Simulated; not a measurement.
Entries from a set of simulations; values are calculated unless marked as measured.

```json
{"subject": "BaS (Fm-3m): from the cell to its phonons", "lattice_ang": [[0.0, 3.1358, 3.1358], [3.1358, 0.0, 3.1358], [3.1358, 3.1358, 0.0]], "atoms": [["Ba", 0.0, 0.0, 0.0], ["S", 0.5, 0.5, 0.5]], "method": "DFT LDA, scalar-relativistic, plane waves, PAW; PAW set soft_1", "program": "unnamed code", "settings_of_one_run": "cutoff 420 eV, 8×8×8 k-mesh, 4×4×4 q-mesh, fixed occupations, PAW set soft 1", "cost": "5 runs, 91 s in all on 4 threads of Intel Xeon Platinum 8488C (Sapphire Rapids), shared host (the runs of this entry)", "notes": "Spin-orbit coupling is left out, which can matter for the heavy elements here. The PAW files were made for PBE and serve the other functionals too. With the macroscopic field of the longitudinal modes the top of the zone-centre spectrum lies at 254 cm⁻¹, against 151 cm⁻¹ without it. These are harmonic frequencies at zero temperature: anharmonic shifts, linewidths and thermal expansion are left out.", "results": {"space_group_after_relaxation_within_0p01_a": "Fm-3m", "volume_per_atom": "30.8 Å³", "gap_on_the_k_mesh": "1.92 eV", "highest_optical_mode_at_the_zone_centre_no_lo_to_term": "151 cm⁻¹", "top_of_the_zone_centre_spectrum_with_the_field": "254 cm⁻¹", "lowest_optical_zone_centre_mode": "151 cm⁻¹", "mean_high_frequency_dielectric_constant": "5.13", "mean_static_dielectric_constant": "14.4", "largest_born_charge_third_of_the_trace": "2.63 e", "lowest_mode_on_the_q_mesh_acoustic_modes_at_gamma_apart": "45.4 cm⁻¹", "highest_frequency_on_the_path_or_at_a_solved_wavevector": "254 cm⁻¹", "zero_point_energy_per_atom": "24.8 meV", "heat_capacity_at_300_k": "24.0 J/(mol atoms K)", "vibrational_entropy_at_300_k": "39.0 J/(mol atoms K)", "debye_temperature_second_moment": "268 K", "imaginary_modes_on_the_4x4x4_q_mesh": "none"}}
```

[Logs are printed without paths, hosts, clocks, repeated set-up lines and the standing remarks that a program may print on its own settings, such as how far it seeks lower states.]

[Hosts, paths, dates, database ids (printed as entryN), source tags and the programs' standing remarks are cut or masked in the printed files.]
